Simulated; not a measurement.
# The energy per atom of Nb3Te4 (P6_3/m)

Aim: the relaxed structure and energy per atom of Nb3Te4 (P6_3/m), a reference for formation energies.

Program: an electronic-structure code. Level of theory: plane-wave PAW DFT, PBEsol; relaxation of a reference phase for chemical potentials; PAW set soft_1. Results are calculated unless marked as measured.

## Step 1: Set-up

Symmetry: P6_3/m, No. 176, hexagonal system. Conventional cell: a = 10.839 Å, b = 10.839 Å, c = 3.672 Å, α = 90.00°, β = 90.00°, γ = 120.00°. Nb has 6 Te at 2.79 to 3.04 Å and 2 Nb at 2.96 Å nearest. Nearest to Te lie 6 Nb at 2.93 Å. Nearest to Te lie 4 Nb at 2.79 to 3.04 Å. Farther neighbours and most contacts between anions are not listed.

## Step 2: Reference phase

Cell and atoms are relaxed together, until forces and stress fall under their thresholds.

The input, pbesol/input.yaml:

```yaml
crystal:
  lattice:
    - [10.8387401, 0.0, 0.0]
    - [-5.41937, 9.3866243, 0.0]
    - [0.0, 0.0, 3.672244]
  atoms:
    - { symbol: Nb, position: [0.48828408, 0.10075142, 0.25] }
    - { symbol: Nb, position: [0.38753266, 0.48828408, 0.75] }
    - { symbol: Nb, position: [0.10075142, 0.61246734, 0.75] }
    - { symbol: Nb, position: [0.89924858, 0.38753266, 0.25] }
    - { symbol: Nb, position: [0.61246734, 0.51171592, 0.25] }
    - { symbol: Nb, position: [0.51171592, 0.89924858, 0.75] }
    - { symbol: Te, position: [0.66666667, 0.33333333, 0.75] }
    - { symbol: Te, position: [0.33333333, 0.66666667, 0.25] }
    - { symbol: Te, position: [0.33806003, 0.27401934, 0.25] }
    - { symbol: Te, position: [0.06404069, 0.33806003, 0.75] }
    - { symbol: Te, position: [0.27401934, 0.93595931, 0.75] }
    - { symbol: Te, position: [0.72598066, 0.06404069, 0.25] }
    - { symbol: Te, position: [0.93595931, 0.66193997, 0.25] }
    - { symbol: Te, position: [0.66193997, 0.72598066, 0.75] }
basis:
  ecutwfc: 420
  xc_grid: 2
hamiltonian:
  xc: pbesol
  pseudopotentials: { kind: paw, paw: { folder: soft_1 }, xc_functional: pbe }
kpoints:
  mp_grid: { grid: [4, 4, 11] }
scf:
  occupations: { method: fermi_dirac, width: 0.05 }
  max_iter: 150
output:
  forces: true
  stress: true
relax:
  f_tol: 0.01
  max_steps: 60
  cell: {}
checkpoint:
  write: "../pbesol.run"
  compress: false
  write_wavefunctions: false
  write_every: 100000
```

Run with:

```
dft run input.yaml --threads 4 --pin off --max-ram 7536MiB --backend cpu --events-out ev --progress --plain --runs-dir out
```

Numbers of over 12 decimals in the logs are rounded to 6 here.

What it wrote:

```text
[... repeated set-up lines and file paths are left out, and long positions are rounded to six places ...]
Engine: dft, aarch64-unknown-linux-gnu
Pseudopotentials: kind: paw
Pseudopotential: Nb, paw, valence charge 13, recommended cutoff 420 eV (normal), soft_1/Nb.paw
Pseudopotential: Te, paw, valence charge 16, recommended cutoff 420 eV (normal), soft_1/Te.paw
Functional definition: PBEsol
  exchange = pbesol_x
  correlation = pbesol_c
Crystal: 14 atoms, lattice volume = 373.611 Å³
Basis set: ecut = 420 eV, 7261 PW (Γ), exchange–correlation on 150×150×50 points (8 copies of the dense FFT grid, shifted against one another)
Bands: 124, of which v1, the nominal top of the filled ones, is band 103 counted from 1 (102 counted from 0)
Symmetry: 12 space group operations
Space group: P63/m (ITA 176), of the structure as read, at distance tolerance 7.2e-5 Å
k-points: 24 of 176
Non-local potential: Nb, projectors of the file, l = 0: 3, l = 1: 2, l = 2: 2, l = 3: 1
Non-local potential: Te, projectors of the file, l = 0: 2, l = 1: 2, l = 2: 2, l = 3: 1
PAW form: soft (Blöchl's): semilocal exchange-correlation on the pseudo side does not see the compensation charge
PAW frozen core: Nb, regenerated for the run's functional, and the local potential with it (the file was generated under x = pbe(κ = 0.804, μ = 0.219515), c = pbe(β = 0.066725))
PAW frozen core: Te, regenerated for the run's functional, and the local potential with it (the file was generated under x = pbe(κ = 0.804, μ = 0.219515), c = pbe(β = 0.066725))
PAW one-centre angular grid: Nb, 590 points (default); XC on 64 Gauss nodes
PAW one-centre angular grid: Te, 590 points (default); XC on 64 Gauss nodes
Initial density: superposition of atomic densities (chi_scale 0.1, normalization cell, long waves kept (reshape's long-wave potential 0.27 eV rms))
Initial wavefunctions: pseudopotential atomic-orbital guess
Functional: x = pbesol(κ = 0.804, μ = 0.123457), c = pbesol(β = 0.046)
SCF iter   1: F=—  HF=-82198.807097 eV  |F-HF|=—  |Δ(HF+E_count)|=         —  Δρ=4.44e-2  dr2=3.26e1  ethr=3.10e-3  ⟨swp⟩=7.2  Hψ=12960  notcnv=0
preconditioner: auto → LDOS  [metal: Δε(μ)=0.011 eV  Ē_g=6.535 eV  σ=0.050 eV  W_gap=0.06  n_scr=116 (ndim 8)  ℏωp=17.0 eV  f_vac=0.085  D(μ)=8.13/eV (n_scr^D=44)  β→1.0]
SCF iter   2: F=—  HF=-82197.946010 eV  |F-HF|=—  |Δ(HF+E_count)|=   8.61e-1  Δρ=4.18e-2  dr2=2.96e1  ethr=3.10e-3  ⟨swp⟩=4.9  Hψ=7634  notcnv=0  defer=251
SCF iter   3: F=—  HF=-82192.542097 eV  |F-HF|=—  |Δ(HF+E_count)|=    5.40e0  Δρ=7.61e-3  dr2=4.18e-1  ethr=3.10e-3  ⟨swp⟩=4.0  Hψ=6309  notcnv=0  defer=194
SCF iter   4: F=—  HF=-82192.431625 eV  |F-HF|=—  |Δ(HF+E_count)|=   1.10e-1  Δρ=2.02e-3  dr2=1.34e-2  ethr=2.03e-4  ⟨swp⟩=3.0  Hψ=5433  notcnv=0  defer=186
SCF iter   5: F=—  HF=-82192.431150 eV  |F-HF|=—  |Δ(HF+E_count)|=   4.75e-4  Δρ=6.14e-4  dr2=1.82e-3  ethr=6.50e-6  ⟨swp⟩=2.0  Hψ=4885  notcnv=0  defer=186
SCF iter   6: F=—  HF=-82192.430884 eV  |F-HF|=—  |Δ(HF+E_count)|=   2.66e-4  Δρ=1.67e-4  dr2=1.21e-4  ethr=8.84e-7  ⟨swp⟩=2.0  Hψ=4885  notcnv=0  defer=186
SCF iter   7: F=—  HF=-82192.430880 eV  |F-HF|=—  |Δ(HF+E_count)|=   4.07e-6  Δρ=4.53e-5  dr2=4.14e-6  ethr=5.85e-8  ⟨swp⟩=3.0  Hψ=5772  notcnv=0  defer=186
SCF iter   8: F=—  HF=-82192.430883 eV  |F-HF|=—  |Δ(HF+E_count)|=   3.06e-6  Δρ=7.56e-6  dr2=2.45e-7  ethr=2.01e-9  ⟨swp⟩=3.0  Hψ=5218  notcnv=0  defer=186
SCF iter   9: F=-82192.430883 eV  HF=-82192.430883 eV  |F-HF|=8.18e-9  |Δ(HF+E_count)|=   3.38e-8  Δρ=2.02e-6  dr2=1.48e-8  ethr=4.85e-11  ⟨swp⟩=5.0  Hψ=10098  notcnv=0
SCF 1 converged in 9 iterations: F = -82192.430883 eV  dr2 = 1.48e-8
  greatest PAW one-centre occupation: 0.998 electrons in one spin orbital (limit 2), on the Te atom at site 11 (counted from 0), in its partial waves of l = 2
relax step   1: F+E_penalty+E_count = -82192.43088327 eV  Δ(F+E_penalty+E_count) = +0.000e0 eV  max|allowed force component| = 2.951e-1 eV/Å  Δτ_max = 0.0000 Å  P = -4.031 GPa  Ω = 373.611 Å³  (9 SCF iters, dr2 threshold 1.00e-7 eV, accepted)
[... the SCF cycles and remarks between the steps are left out from here to the last step ...]
relax step   2: F+E_penalty+E_count = -82192.31328263 eV  Δ(F+E_penalty+E_count) = +1.176e-1 eV  max|allowed force component| = 5.826e-1 eV/Å  Δτ_max = 0.0518 Å  P = +6.480 GPa  Ω = 334.197 Å³  energy of the carried Pulay correction = +7.322e-3 eV  (7 SCF iters, dr2 threshold 1.40e-6 eV, rejected (line search))
relax step   3: F+E_penalty+E_count = -82192.70773261 eV  Δ(F+E_penalty+E_count) = -2.768e-1 eV  max|allowed force component| = 6.141e-2 eV/Å  Δτ_max = 0.0256 Å  P = -0.473 GPa  Ω = 356.617 Å³  energy of the carried Pulay correction = +3.000e-3 eV  (10 SCF iters, accepted)
relax step   4: F+E_penalty+E_count = -82192.71425924 eV  Δ(F+E_penalty+E_count) = -6.527e-3 eV  max|allowed force component| = 2.540e-2 eV/Å  Δτ_max = 0.0125 Å  P = -0.041 GPa  Ω = 353.844 Å³  energy of the carried Pulay correction = +3.511e-3 eV  (5 SCF iters, dr2 threshold 6.60e-7 eV, accepted)
relax step   5: F+E_penalty+E_count = -82192.71457415 eV  Δ(F+E_penalty+E_count) = -3.149e-4 eV  max|allowed force component| = 1.543e-2 eV/Å  Δτ_max = 0.0045 Å  P = +0.021 GPa  Ω = 353.738 Å³  energy of the carried Pulay correction = +3.531e-3 eV  (5 SCF iters, dr2 threshold 4.03e-8 eV, accepted)
relax step   6: F+E_penalty+E_count = -82192.71464846 eV  Δ(F+E_penalty+E_count) = -7.431e-5 eV  max|allowed force component| = 2.751e-3 eV/Å  Δτ_max = 0.0011 Å  P = -0.003 GPa  Ω = 353.860 Å³  energy of the carried Pulay correction = +3.508e-3 eV  (5 SCF iters, dr2 threshold 1.49e-8 eV, accepted)
Basis set: ecut = 420 eV, 6847 PW (Γ), exchange–correlation on 144×144×50 points (8 copies of the dense FFT grid, shifted against one another)
Initial wavefunctions: pseudopotential atomic-orbital guess (no wavefunctions were taken with the density)
iter 1 solved again at ethr=1.34e-7 eV; its pass at ethr=3.10e-3 eV (dr2=2.77e-4 eV) is discarded
SCF iter   1: F=—  HF=-82192.711097 eV  |F-HF|=—  |Δ(HF+E_count)|=         —  Δρ=5.50e-5  dr2=2.19e-6  ethr=1.34e-7  ⟨swp⟩=4.1  Hψ=20792  notcnv=0
SCF iter   2: F=—  HF=-82192.711099 eV  |F-HF|=—  |Δ(HF+E_count)|=   2.46e-6  Δρ=1.50e-5  dr2=9.13e-7  ethr=1.06e-9  ⟨swp⟩=2.2  Hψ=5431  notcnv=0
SCF iter   3: F=—  HF=-82192.711099 eV  |F-HF|=—  |Δ(HF+E_count)|=   3.81e-7  Δρ=4.98e-6  dr2=2.53e-7  ethr=4.43e-10  ⟨swp⟩=2.0  Hψ=5315  notcnv=0
SCF iter   4: F=—  HF=-82192.711099 eV  |F-HF|=—  |Δ(HF+E_count)|=   4.09e-8  Δρ=1.27e-6  dr2=3.96e-9  ethr=1.23e-10  ⟨swp⟩=2.0  Hψ=3776  notcnv=0
SCF iter   5: F=—  HF=-82192.711099 eV  |F-HF|=—  |Δ(HF+E_count)|=   1.00e-9  Δρ=2.84e-7  dr2=2.64e-10  ethr=1.92e-12  ⟨swp⟩=2.0  Hψ=5332  notcnv=0
SCF iter   6: F=-82192.711099 eV  HF=-82192.711099 eV  |F-HF|=0.00e0  |Δ(HF+E_count)|=  1.46e-11  Δρ=4.87e-8  dr2=1.07e-11  ethr=1.00e-12  ⟨swp⟩=5.0  Hψ=10141  notcnv=0
SCF 7 converged in 6 iterations: F = -82192.711099 eV  dr2 = 1.07e-11
relax step   7: F+E_penalty+E_count = -82192.71109869 eV  Δ(F+E_penalty+E_count) = +3.550e-3 eV  max|allowed force component| = 2.794e-3 eV/Å  Δτ_max = 0.0000 Å  P = -0.004 GPa  Ω = 353.860 Å³  stress off target by 6.67e-3 GPa  SCF on the basis re-selected at this cell (its energy is not comparable with the rows above)  (6 SCF iters)
basis re-selected at this cell: Δ(F+E_penalty+E_count) = +3.550e-3 eV, ΔP = -0.000 GPa vs the last step (what re-selecting the basis moved, of the pressure what is left beyond the Pulay correction that the steps carried, after the strain that the cell walked [...]
SCF converged after 6 iterations
Free energy (F): -82192.711099 eV
Harris-Foulkes:  -82192.711099 eV  (|F-HF|=0.00e0)
Internal energy: -82192.657314 eV  (E = F + TS)
E sigma→0 (E₀):  -82192.684206 eV
Entropy (-TS):   -0.053785 eV (-3.842 meV/atom)
Fermi energy:    12.588449 eV
--- Per-component energies (eV) ---
  E_band       = -2517.261412
  E_kinetic    = 3629.865032
  E_local      = -21788.156657  (includes V_loc(G=0)·N_el)
  E_nonlocal   = 1140.039378
  E_hartree    = 10215.974869
  E_xc         = -1963.350488
  E_vxc        = -2021.191833  (∫ρ·V_xc dr)
  E_paw        = -54923.990559  (= ΣΔE_a)
  E_vpaw       = -3909.767861  (= ΣTr[D̂ρ^β])
  E_aug_tail   = 0.000929  (compensation charges beyond the density's cutoff)
  E_ewald      = -18507.170564
  E_core_change = 4.130747  (= ΣΔE_core)
  E_smearing   = -0.053785  (= −TS)
  E_closure    = -0.000000  (closes the sum)
  Σ components = -82192.711099   (vs F -82192.711099, Δ=0.00e0)
--- Forces (eV/Å), atoms counted from 1 ---
  atom   1  Nb    -0.00176775    -0.00220518    -0.00000000
  atom   2  Nb     0.00102587    -0.00263351     0.00000000
  atom   3  Nb    -0.00279362     0.00042832    -0.00000000
  atom   4  Nb     0.00279362    -0.00042832     0.00000000
  atom   5  Nb    -0.00102587     0.00263351    -0.00000000
  atom   6  Nb     0.00176775     0.00220518     0.00000000
  atom   7  Te    -0.00000000     0.00000000    -0.00000000
  atom   8  Te     0.00000000    -0.00000000     0.00000000
  atom   9  Te    -0.00088505    -0.00142608    -0.00000000
  atom  10  Te     0.00079250    -0.00147952    -0.00000000
  atom  11  Te    -0.00167755     0.00005343    -0.00000000
  atom  12  Te     0.00167755    -0.00005343     0.00000000
  atom  13  Te    -0.00079250     0.00147952     0.00000000
  atom  14  Te     0.00088505     0.00142608     0.00000000
  max |Σ_I F_I| component: 3.04e-18 eV/Å
--- Stress (GPa, compression-positive) ---
       -0.006669       0.000000       0.000000
       -0.000000      -0.006669       0.000000
        0.000000       0.000000       0.002276
  P = ⅓ Tr σ = -0.0037 GPa (-0.037 kbar)
--- Relaxed structure (6 steps of the walk, 5 accepted, 1 SCFs on fresh bases) ---
  F+E_penalty+E_count = -82192.71109869 eV   max|allowed force component| = 2.794e-3 eV/Å   (the final SCF, on the basis selected at the relaxed cell)
  cell:  # Å, volume = 353.8595 Å³
    - [10.664374, -2.8403112690357735e-8, 0]
    - [-5.332187, 9.235619, -1.3106045981911418e-17]
    - [0, -5.127359653624994e-18, 3.592771]
  atoms:
    - { symbol: Nb, position: [0.488820, 0.103037, 0.25] }
    - { symbol: Nb, position: [0.385782, 0.488820, 0.75] }
    - { symbol: Nb, position: [0.103037, 0.614218, 0.75] }
    - { symbol: Nb, position: [0.896963, 0.385782, 0.25] }
    - { symbol: Nb, position: [0.614218, 0.511180, 0.25] }
    - { symbol: Nb, position: [0.511180, 0.896963, 0.75] }
    - { symbol: Te, position: [0.666667, 0.333333, 0.75] }
    - { symbol: Te, position: [0.333333, 0.666667, 0.25] }
    - { symbol: Te, position: [0.338370, 0.271137, 0.25] }
    - { symbol: Te, position: [0.067233, 0.338370, 0.75] }
    - { symbol: Te, position: [0.271137, 0.932767, 0.75] }
    - { symbol: Te, position: [0.728863, 0.067233, 0.25] }
    - { symbol: Te, position: [0.932767, 0.661630, 0.25] }
    - { symbol: Te, position: [0.661630, 0.728863, 0.75] }
```

Wall time 4.6 min (4 threads of Arm Neoverse N1, shared host); peak memory 1.6 GiB.

Relaxation path:

| step | energy less that of the first step (eV) | largest force component (eV/Å) | pressure (GPa) | volume (Å³) |
| --- | --- | --- | --- | --- |
| 1 | 0.0000 | 0.2951 | -4.03 | 373.61 |
| 2 | 0.1176 | 0.5826 | 6.48 | 334.20 |
| 3 | -0.2769 | 0.0614 | -0.47 | 356.62 |
| 4 | -0.2834 | 0.0254 | -0.04 | 353.84 |
| 5 | -0.2837 | 0.0154 | 0.02 | 353.74 |
| 6 | -0.2838 | 0.0028 | 0.00 | 353.86 |
| 7* | -0.2802 | 0.0028 | 0.00 | 353.86 |

Relaxation steps marked * repeat the geometry before them on a plane-wave basis chosen anew for their cell, so energy and pressure can jump there. Relaxation step 2 was tried and not accepted.

Forces are held to the 12 operations that the run works with; a distortion that breaks them can't arise in this run.

| conventional cell, symmetrised | before | after | change |
| --- | --- | --- | --- |
| a (Å) | 10.839 | 10.664 | -1.6 % |
| b (Å) | 10.839 | 10.664 | -1.6 % |
| c (Å) | 3.672 | 3.593 | -2.2 % |
| volume (Å³/atom) | 26.69 | 25.28 | -5.3 % |

The atoms that moved most (Å, as changes of fractional coordinates times the final cell):

| atom | dx | dy | dz | length |
| --- | --- | --- | --- | --- |
| Te13 | -0.032 | -0.003 | 0.000 | 0.033 |
| Te11 | -0.014 | -0.029 | 0.000 | 0.033 |
| Te12 | 0.014 | 0.029 | 0.000 | 0.033 |
| Te10 | 0.032 | 0.003 | 0.000 | 0.033 |
| Te9 | 0.019 | -0.027 | 0.000 | 0.033 |
| Te14 | -0.019 | 0.027 | 0.000 | 0.033 |
| Nb1 | -0.006 | 0.021 | 0.000 | 0.022 |
| Nb5 | 0.022 | -0.005 | 0.000 | 0.022 |

The relaxed structure:

```xyz
14
Lattice="10.6644 0.0000 0.0000 -5.3322 9.2356 0.0000 0.0000 0.0000 3.5928" Properties=species:S:1:pos:R:3 pbc="T T T"
Nb    4.6635    0.9516    0.8982
Nb    1.5076    4.5146    2.6946
Nb   -2.1763    5.6727    2.6946
Nb    7.5085    3.5629    0.8982
Nb    3.8245    4.7211    0.8982
Nb    0.6686    8.2840    2.6946
Te    5.3322    3.0785    2.6946
Te    0.0000    6.1571    0.8982
Te    2.1627    2.5041    0.8982
Te   -1.0873    3.1251    2.6946
Te   -2.0822    8.6147    2.6946
Te    7.4144    0.6209    0.8982
Te    6.4194    6.1106    0.8982
Te    3.1694    6.7315    2.6946
```

Numbers from this step:

* energy per atom on the program's zero: -5870.9060 eV

The relaxation ends with a largest force component of 0.0028 eV/Å and a pressure of 0.00 GPa.

## Step 3: Results

```yaml
formation_energy_from_nb_bcc_and_te_trigonal_tellurium: -0.498 eV/atom
volume_per_atom_start_and_end: 26.69 and 25.28 Å³
cell_vectors_at_the_end_lengths: 10.664, 10.664, 3.593 Å
```

**Reading.** The cell shrank by 5.3 % in volume. First to last step the energy falls by 0.280 eV, across changes of basis; the largest move, 0.033 Å, is that of Te13 and 5 other atoms alike. The energy per atom is on the program's own zero and has a meaning only in differences between runs alike.

[Logs are printed without paths, hosts, clocks, repeated set-up lines and the standing remarks that a program may print on its own settings, such as how far it seeks lower states.]

[Elemental Th, Pa, Ac and Ra were run at their measured lattice, without relaxation.]

[Hosts, paths, dates, database ids (printed as entryN), source tags and the programs' standing remarks are cut or masked in the printed files.]
